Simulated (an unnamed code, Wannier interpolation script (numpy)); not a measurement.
## ZrRh: Hall response under strain

Aim: follow the Hall conductivities of ZrRh as the cell is strained.

Calculated with the unnamed code; PBEsol, plane waves, spinors with spin–orbit coupling; Wannier interpolation.

## Step 1: Starting point

Symmetry: P4/mmm, No. 123, tetragonal system. Conventional cell: a = 3.246 Å, b = 3.246 Å, c = 3.351 Å, α = 90.00°, β = 90.00°, γ = 90.00°. Zr has 8 Rh at 2.84 Å nearest. Nearest to Rh lie 8 Zr at 2.84 Å. Farther neighbours are not listed.

The cell is taken from the Materials Project. The cell comes from a database of computed structures and need not be a phase that has been made.

## Step 2: SCF on spinors, the unnamed code

A spin Hall current needs spin–orbit coupling here, so the states are spinors from the start. The run fixes the density and the energy scale for the windows of the Wannier step. A path through the zone is solved too, as a test for the model.

Contents of input.yaml:

```yaml
crystal:
  lattice:
    - [3.2462420851, 0.0, 0.0]
    - [0.0, 3.2462420851, 0.0]
    - [0.0, 0.0, 3.3512636763]
  atoms:
    - { symbol: Zr, position: [0.0, 0.0, 0.5] }
    - { symbol: Rh, position: [0.5, 0.5, 0.0] }
kpoints:
  mp_grid: { grid: [7, 7, 6] }
  band_path:
    path:
      - [0.0, 0.0, 0.0]
      - [0.0, 0.5, 0.0]
      - [0.5, 0.5, 0.0]
      - [0.0, 0.0, 0.0]
      - [0.0, 0.0, 0.5]
      - [0.0, 0.5, 0.5]
    npoints: 15
scf:
  occupations: { method: fermi_dirac, width: 0.05 }
  n_extra_bands: 25
  max_iter: 120
hamiltonian:
  xc: pbesol
magnetization:
  noncollinear: true
  spin_orbit: true
output:
  write_bands: true
  eigenvalues: true
checkpoint:
  write: ck
```

On the command line:

```bash
$ dft run input.yaml --threads 4 --pin off --max-ram 9216MiB --backend cpu --events-out ev --progress --plain --runs-dir out
```

Numbers of over 12 decimals in the logs are rounded to 6 here.

Log:

```text
scf.n_extra_bands = 25 over 29 filled bands (N_el = 29.0): the run solves 54 bands
Engine: dft, x86_64-unknown-linux-gnu
Pseudopotentials: kind: paw_fr
Pseudopotential: Zr, paw_fr, valence charge 12, recommended cutoff 420 eV (normal), Zr.paw#standard-fr
Pseudopotential: Rh, paw_fr, valence charge 17, recommended cutoff 420 eV (normal), Rh.paw#standard-fr
Functional definition: PBEsol
[...]
k-point 0: bands = [... 25 lower, 15.7838, 16.0234, 16.0234, 19.1031, 19.1031, 19.4333, 19.4333, 22.3450, ... 21 higher]
  k-point 1: bands = [... 25 lower, 15.7982, 16.1065, 16.1065, 18.6253, 18.6253, 19.4965, 19.4965, 21.1418, ... 21 higher]
  k-point 2: bands = [... 25 lower, 15.8413, 16.3200, 16.3200, 17.5630, 17.5630, 19.0068, 19.0068, 19.6895, ... 21 higher]
  k-point 39: bands = [... 25 lower, 15.9218, 16.1628, 16.1628, 17.2193, 17.2193, 17.5859, 17.5859, 22.6152, ... 21 higher]
[key lines of the parts left out:]
SCF converged after 9 iterations
Magnetization: |M| = 0.0000 μB,  M = (+0.0000, +0.0000, +0.0000) μB
Free energy (F): -10471.482486 eV
Fermi energy:    18.242882 eV
```

Wall time 7.7 s (4 threads of Intel Xeon Platinum 8488C (Sapphire Rapids), shared host); peak memory 0.61 GiB; 27 s of CPU time.

Read from the output:

* Fermi energy: 18.24 eV

The run, held to time reversal, converged; its Fermi energy lies at 18.24 eV on this program's zero.

## Step 3: The Wannier set

Hall sums need up to millions of k-points, far too many to solve directly. Wannier functions carry the Hamiltonian from a coarse mesh to any point. States in the frozen window are kept exactly on the mesh, and the wide outer window gives the s and p orbitals states to project on.

Trial orbitals: Zr 5s, Zr 5p, Zr 4d, Rh 5s, Rh 5p and Rh 4d (36 spinor functions). The windows are counted from the Fermi energy of the run before: outer to 36.7 eV above it, frozen to 3.0 eV.

input.yaml, the sections that differ from step 2:

```yaml
kpoints:
  mp_grid: { grid: [7, 7, 6] }
checkpoint:
  read: ck
output:
  wannier:
    kmesh: [4, 4, 4]
    projections:
      - { species: Zr, l: s, shell: 5 }
      - { species: Zr, l: p, shell: 5 }
      - { species: Zr, l: d, shell: 4 }
      - { species: Rh, l: s, shell: 5 }
      - { species: Rh, l: p, shell: 5 }
      - { species: Rh, l: d, shell: 4 }
    seedname: w
    disentanglement: { window: [11.04, 54.93], frozen_window: [11.04, 21.24] }
# crystal, scf, hamiltonian, magnetization: as in step 2
```

Log:

```text
Zr: the file doesn't list 5p, so it is added from the neutral free atom; the dataset's partial waves leave at most 3.6e-4 of an orbital's norm unspanned inside its sphere
Rh: the file doesn't list 5p, so it is added from the neutral free atom; the dataset's partial waves leave at most 1.1e-4 of an orbital's norm unspanned inside its sphere
[...]
Crystal: 2 atoms, lattice volume = 35.316 Å³
[...]
k-point 0: bands = [... 25 lower, 15.7838, 16.0234, 16.0234, 19.1031, 19.1031, 19.4333, 19.4333, 22.3450, ... 21 higher]
  k-point 1: bands = [... 25 lower, 15.7983, 16.1065, 16.1065, 18.6252, 18.6252, 19.4965, 19.4965, 21.1418, ... 21 higher]
  k-point 2: bands = [... 25 lower, 15.8413, 16.3200, 16.3200, 17.5630, 17.5630, 19.0068, 19.0068, 19.6895, ... 21 higher]
  k-point 39: bands = [... 25 lower, 15.9218, 16.1628, 16.1628, 17.2193, 17.2193, 17.5859, 17.5859, 22.6151, ... 21 higher]
[key lines of the parts left out:]
SCF converged after 3 iterations
Magnetization: |M| = 0.0000 μB,  M = (+0.0000, +0.0000, +0.0000) μB
Free energy (F): -10471.482486 eV
Fermi energy:    18.242874 eV
```

Run time: 22 s. Hardware: 4 threads; peak memory 0.8 GiB; 70 s of CPU time.

The run warns that some states missed the solver's threshold; the test on the path below shows whether that reached the model.

The run wrote the overlaps, projections and energies for the next step.

## Step 4: Interpolation on dense meshes

The spin Berry curvature peaks sharply where spin–orbit coupling splits states near the Fermi energy, so the sum is repeated on finer meshes, and a temperature smooths the occupation step.

A script picks the subspace from the projections, lowers the spread by a short descent, and takes spin and orbital operators from the orthonormalised projections. Pairs of states closer than 0.02 eV are damped in the spin and orbital sums (the key broadening serves the optics alone). Meshes are rounded to multiples of the Wannier mesh, and the results are averaged over the point group, which imposes its zeros and equalities. The tops of the windows are set anew from the energies on the Wannier mesh. 

Contents of berry.in:

```
seed = w
model = projections
fermi_energy = 18.24288
temperature = 100
threads = 4
electrons = 13
meshes = 20 20 20  44 44 44  64 64 64
reduce_mesh = true
outer_window = 11.04 53.96
frozen_window = 11.04 21.24
subspace_iterations = 15
spread_steps = 150
start = atomic
broadening = 0.1
bands_file = bands.tsv
path = 0 0 0  0 0.5 0  0.5 0.5 0  0 0 0  0 0 0.5  0 0.5 0.5
check_window = 1.5
```

On the command line:

```bash
$ python berry.py berry.in
```

Log:

```text
Wannier interpolation of Berry-phase quantities

 bands 88, functions 36, k-points 64 (4 4 4), neighbours 6
 states in the outer window: 62 to 70; frozen: 16 to 22
 subspace: Omega_I = 33.7268 A^2 after 15 iterations; least singular value of the projections 4.28e-02; spread descent 47 steps; share on the trial orbitals 0.9874
 total spread 53.9960 A^2
   n      centre (A)                     spread (A^2)
   1   -0.0002    0.0000    1.6757     1.8041
   2    0.0002    0.0000    1.6756     1.8041
   3    0.0000    0.0000    1.6751     2.4198
   4    0.0000    0.0000    1.6760     2.4198
   5    0.0002    0.0000    1.6756     2.3517
   6   -0.0003    0.0000    1.6756     2.3517
[...]
sums are averaged over 32 operations of the point group (16 with time reversal)
 Fermi level of the model for 13 electrons at 100 K: 18.2111 eV (-32 meV from the typed one)

 bands on the path within 1.5 eV of the Fermi level: miss against the run's own, r.m.s. 25.6 meV, largest 133 meV (914 levels)
 model ready after 17 s

 anomalous Hall conductivity at the Fermi level (S/cm)
   mesh            T = 0: yz          zx          xy    |  T: yz          zx          xy       seconds   points summed
   20   20   20          0.0         0.0         0.0  |         0.0         0.0         0.0       9.2      8000
   44   44   44          0.0         0.0         0.0  |         0.0         0.0         0.0       9.7      8064
   64   64   64          0.0         0.0         0.0  |         0.0         0.0         0.0      23.7     25920
 mesh 20 20 20: spin Hall z:xy x:yz y:zx     519.3     282.4     297.1; orbital    2314.9    2256.9    1765.0; Nernst   0.000   0.000   0.000
 mesh 44 44 44: spin Hall z:xy x:yz y:zx     502.6     289.2     316.3; orbital    2067.2    2314.3    2074.0; Nernst   0.000   0.000   0.000
 mesh 64 64 64: spin Hall z:xy x:yz y:zx     509.8     282.3     314.6; orbital    2183.9    2277.6    1978.9; Nernst   0.000   0.000   0.000
 largest part removed by the averaging on the shifted mesh 20 20 20 (noise of model and mesh): ahc 0, shc 11, ohc 311

 at the Fermi level, T = 100 K: states below 12.999, density of states 1.891 /eV a cell
[...]
plasma energies xx yy zz (eV):    6.627    6.627    6.804
[...]
spin Hall conductivity ((hbar/e) S/cm); rows current, columns field
   x         0.0        0.0        0.0
             0.0        0.0      282.3
             0.0     -314.6        0.0
   y         0.0        0.0     -282.3
             0.0        0.0        0.0
           314.6        0.0        0.0
   z         0.0      509.8        0.0
          -509.8        0.0        0.0
             0.0        0.0        0.0
 orbital (atom-centred) Hall conductivity ((hbar/e) S/cm); rows current, columns field
   x         0.0        0.0        0.0
             0.0        0.0     2277.6
             0.0    -1978.9        0.0
   y         0.0        0.0    -2277.6
             0.0        0.0        0.0
          1978.9        0.0        0.0
   z         0.0     2183.9        0.0
         -2183.9        0.0        0.0
             0.0        0.0        0.0
[...]
done after 60 s
```

It took 61 s on 4 threads; peak memory 0.33 GiB; 3.3 min of CPU time.

Counting electrons on the dense mesh moves the Fermi energy by -32 meV from the typed one; the mesh and smearing of the self-consistent run and the miss of the model all enter. All sums of the script use the moved value.

The model follows the run's bands within 1.5 eV of the Fermi energy to 26 meV r.m.s. and 133 meV at worst, inside the 50 and 400 meV that were set as limits.

On the meshes from coarse to fine the spin Hall component z:xy at 100 K reads 519, 503 and 510 (hbar/e) S/cm. The last step changes it by about 1 %, so at the Fermi energy the sum has settled for this model.

T = 100 K, mesh [64, 64, 64]. Spin Hall conductivity against shift of the Fermi energy, zero at the neutral filling; values in (hbar/e) S/cm:

```
shift of the Fermi energy (eV)  z:xy  x:yz   y:zx
                         -1.50   102   127    130
                         -1.40  96.4   131    132
                         -1.30  92.9   137    138
                         -1.20  99.9   158    159
                         -1.10   138   218    215
                         -1.00   148   215    192
                         -0.90   165   240    237
                         -0.80   148   368    367
                         -0.65   190   497    500
                         -0.55   290   337    355
                         -0.45   743   624    643
                         -0.35  1244   645    658
                         -0.25   570   416    411
                         -0.15   529   349    379
                         -0.05   566   308    330
                          0.00   510   282    315
                          0.05   484   290    278
                          0.15   390   247    261
                          0.25   375   210    202
                          0.35   352  83.7   44.2
                          0.45   296    -6  -13.9
                          0.55   232  63.7   57.5
                          0.65  88.9   166    130
                          0.80  -337   181    151
                          0.90  63.7   163    132
                          1.00   433   243    232
                          1.10   281   112    107
                          1.20   476   454    463
                          1.30  -195   149    176
                          1.40  -282  17.2   36.7
                          1.50  -202  -151   -141
```

## Step 5: SCF on spinors, the unnamed code

The cell is changed (axial strain +0.080, counted from the unstrained cell), and the chain is run anew.

The cell differs from the one that the last finished run ended in (a 3.246 → 3.124 Å, b 3.246 → 3.124 Å, c 3.351 → 3.619 Å).

input.yaml, the sections that differ from step 3:

```yaml
crystal:
  lattice:
    - [3.1236979, 0.0, 0.0]
    - [0.0, 3.1236979, 0.0]
    - [0.0, 0.0, 3.61936477]
  atoms:
    - { symbol: Zr, position: [0.0, 0.0, 0.5] }
    - { symbol: Rh, position: [0.5, 0.5, 0.0] }
kpoints:
  mp_grid: { grid: [7, 7, 6] }
  band_path:
    path:
      - [0.0, 0.0, 0.0]
      - [0.0, 0.5, 0.0]
      - [0.5, 0.5, 0.0]
      - [0.0, 0.0, 0.0]
      - [0.0, 0.0, 0.5]
      - [0.0, 0.5, 0.5]
    npoints: 15
output:
  write_bands: true
  eigenvalues: true
checkpoint:
  write: ck
# scf, hamiltonian, magnetization: as in step 3
```

On the command line:

```bash
$ dft run input.yaml --threads 4 --pin off --max-ram 9216MiB --backend cpu --events-out ev --progress --plain --runs-dir out
```

Log:

```text
[...]
Crystal: 2 atoms, lattice volume = 35.316 Å³
Basis set: ecut = 420 eV, 685 PW (Γ)
Bands: 54, of which v1, the nominal top of the filled ones, is band 29 counted from 1 (28 counted from 0)
Symmetry: 16 space group operations + 16 with time reversal
[...]
k-points: 40 of 294
Projection manifold: j_resolved (fully-relativistic pseudo-atomic orbitals)
[...]
k-point 0: bands = [... 25 lower, 15.7100, 16.4392, 16.4392, 18.3650, 18.3650, 19.6860, 19.6860, 22.3811, ... 21 higher]
  k-point 1: bands = [... 25 lower, 15.7839, 16.5007, 16.5007, 17.9624, 17.9624, 19.4036, 19.4036, 21.4868, ... 21 higher]
  k-point 2: bands = [... 25 lower, 15.9690, 16.6314, 16.6314, 17.0878, 17.0878, 18.2384, 18.2384, 20.2468, ... 21 higher]
  k-point 39: bands = [... 25 lower, 15.9710, 16.0975, 16.0975, 16.7923, 16.7923, 17.8344, 17.8344, 22.0566, ... 21 higher]
[key lines of the parts left out:]
SCF converged after 9 iterations
Magnetization: |M| = 0.0000 μB,  M = (+0.0000, +0.0000, +0.0000) μB
Free energy (F): -10471.434553 eV
Fermi energy:    18.050473 eV
```

The job ended after 7.9 s (4 threads; peak memory 0.61 GiB).

Read from the output:

```
Fermi energy : 18.05 eV
```

The run, held to time reversal, converged; its Fermi energy lies at 18.05 eV on this program's zero.

## Step 6: Wannier functions

The Wannier step is made anew for this run.

Trial orbitals: Zr 5s, Zr 5p, Zr 4d, Rh 5s, Rh 5p and Rh 4d (36 spinor functions). The windows are counted from the Fermi energy of the run before: outer to 36.7 eV above it, frozen to 3.0 eV.

input.yaml, the sections that differ from step 5:

```yaml
kpoints:
  mp_grid: { grid: [7, 7, 6] }
checkpoint:
  read: ck
output:
  wannier:
    kmesh: [5, 5, 4]
    projections:
      - { species: Zr, l: s, shell: 5 }
      - { species: Zr, l: p, shell: 5 }
      - { species: Zr, l: d, shell: 4 }
      - { species: Rh, l: s, shell: 5 }
      - { species: Rh, l: p, shell: 5 }
      - { species: Rh, l: d, shell: 4 }
    seedname: w
    disentanglement: { window: [11.04, 54.74], frozen_window: [11.04, 21.05] }
# crystal, scf, hamiltonian, magnetization: as in step 5
```

Log:

```text
[...]
Crystal: 2 atoms, lattice volume = 35.316 Å³
Basis set: ecut = 420 eV, 685 PW (Γ)
Bands: 54, of which v1, the nominal top of the filled ones, is band 29 counted from 1 (28 counted from 0)
Symmetry: 16 space group operations + 16 with time reversal
[...]
k-points: 40 of 294
Projection manifold: j_resolved (fully-relativistic pseudo-atomic orbitals)
[...]
k-point 0: bands = [... 25 lower, 15.7100, 16.4392, 16.4392, 18.3650, 18.3650, 19.6860, 19.6860, 22.3811, ... 21 higher]
  k-point 1: bands = [... 25 lower, 15.7839, 16.5007, 16.5007, 17.9624, 17.9624, 19.4036, 19.4036, 21.4868, ... 21 higher]
  k-point 2: bands = [... 25 lower, 15.9690, 16.6314, 16.6314, 17.0878, 17.0878, 18.2384, 18.2384, 20.2468, ... 21 higher]
  k-point 39: bands = [... 25 lower, 15.9710, 16.0975, 16.0975, 16.7923, 16.7923, 17.8344, 17.8344, 22.0566, ... 21 higher]
[key lines of the parts left out:]
SCF converged after 3 iterations
Magnetization: |M| = 0.0000 μB,  M = (+0.0000, +0.0000, +0.0000) μB
Free energy (F): -10471.434553 eV
Fermi energy:    18.050477 eV
```

Wall time 22 s (4 threads); peak memory 0.95 GiB; 68 s of CPU time.

The run wrote the overlaps, projections and energies for the next step.

## Step 7: Berry-phase sums

The script again builds its own model from the overlaps and sums it.

Contents of berry.in:

```
seed = w
model = projections
fermi_energy = 18.05047
temperature = 100
threads = 4
electrons = 13
meshes = 20 20 16  45 45 36  70 70 56
reduce_mesh = true
outer_window = 11.04 53.90
frozen_window = 11.04 21.05
subspace_iterations = 15
spread_steps = 150
start = atomic
broadening = 0.05
bands_file = bands.tsv
path = 0 0 0  0 0.5 0  0.5 0.5 0  0 0 0  0 0 0.5  0 0.5 0.5
check_window = 1.5
```

On the command line:

```bash
$ python berry.py berry.in
```

Log:

```text
Wannier interpolation of Berry-phase quantities

 bands 88, functions 36, k-points 100 (5 5 4), neighbours 6
 states in the outer window: 62 to 70; frozen: 16 to 22
 subspace: Omega_I = 34.8075 A^2 after 15 iterations; least singular value of the projections 4.20e-02; spread descent 150 steps; share on the trial orbitals 0.9884
 total spread 42.3766 A^2
   n      centre (A)                     spread (A^2)
   1    0.8504   -0.0012    1.8097     1.4331
   2    0.8503   -0.0064    1.8097     1.4331
   3    0.0000    0.0000    0.8679     1.3280
   4    0.0000    0.0000    0.8680     1.3288
   5   -0.8504    0.0009    1.8097     1.4328
   6   -0.8504    0.0078    1.8097     1.4330
[...]
sums are averaged over 32 operations of the point group (16 with time reversal)
 Fermi level of the model for 13 electrons at 100 K: 18.0668 eV (+16 meV from the typed one)

 bands on the path within 1.5 eV of the Fermi level: miss against the run's own, r.m.s. 12.5 meV, largest 61 meV (722 levels)
 model ready after 41 s

 anomalous Hall conductivity at the Fermi level (S/cm)
   mesh            T = 0: yz          zx          xy    |  T: yz          zx          xy       seconds   points summed
   20   20   16          0.0         0.0         0.0  |         0.0         0.0         0.0       9.6      6400
   45   45   36          0.0         0.0         0.0  |         0.0         0.0         0.0       6.6      7500
   70   70   56          0.0         0.0         0.0  |         0.0         0.0         0.0      24.7     28800
 mesh 20 20 16: spin Hall z:xy x:yz y:zx     250.5      84.5     117.9; orbital    1541.6    3536.1    4871.3; Nernst   0.000   0.000   0.000
 mesh 45 45 36: spin Hall z:xy x:yz y:zx     211.1      44.6      95.8; orbital    1692.1    3472.4    4607.8; Nernst   0.000   0.000   0.000
 mesh 70 70 56: spin Hall z:xy x:yz y:zx     266.1      93.4     147.9; orbital    1529.5    3351.3    4641.7; Nernst   0.000   0.000   0.000
 largest part removed by the averaging on the shifted mesh 20 20 16 (noise of model and mesh): ahc 17, shc 80, ohc 638

 at the Fermi level, T = 100 K: states below 12.999, density of states 2.252 /eV a cell
[...]
plasma energies xx yy zz (eV):    6.071    6.071    6.384
[...]
spin Hall conductivity ((hbar/e) S/cm); rows current, columns field
   x         0.0        0.0        0.0
             0.0        0.0       93.4
             0.0     -147.9        0.0
   y         0.0        0.0      -93.4
             0.0        0.0        0.0
           147.9        0.0        0.0
   z         0.0      266.1        0.0
          -266.1        0.0        0.0
             0.0        0.0        0.0
 orbital (atom-centred) Hall conductivity ((hbar/e) S/cm); rows current, columns field
   x         0.0        0.0        0.0
             0.0        0.0     3351.3
             0.0    -4641.7        0.0
   y         0.0        0.0    -3351.3
             0.0        0.0        0.0
          4641.7        0.0        0.0
   z         0.0     1529.5        0.0
         -1529.5        0.0        0.0
             0.0        0.0        0.0
[...]
done after 82 s
```

Elapsed: 82 s, on 4 threads; peak memory 0.45 GiB; 3.5 min of CPU time.

The model follows the run's bands within 1.5 eV of the Fermi energy to 12 meV r.m.s. and 61 meV at worst, inside the 50 and 400 meV that were set as limits.

On the meshes from coarse to fine the spin Hall component z:xy at 100 K reads 250, 211 and 266 (hbar/e) S/cm. The last step changes it by about 21 %, so the sum is not converged.

[end of part 1 of 2]

[Logs and program files are shortened in this print: banners, set-up blocks, solver, clock and traceback lines can be left out without a mark of their own.]

[Logs are printed without paths, hosts, clocks, repeated set-up lines and the standing remarks that a program may print on its own settings, such as how far it seeks lower states.]

[Hosts, paths, dates, database ids (printed as entryN), source tags and the programs' standing remarks are cut or masked in the printed files.]

[Where a cell is said to come from a database of computed structures, the database is the Materials Project.]

[Lattice constants of own cells that a recipe calls measured were typed without a cited source.]
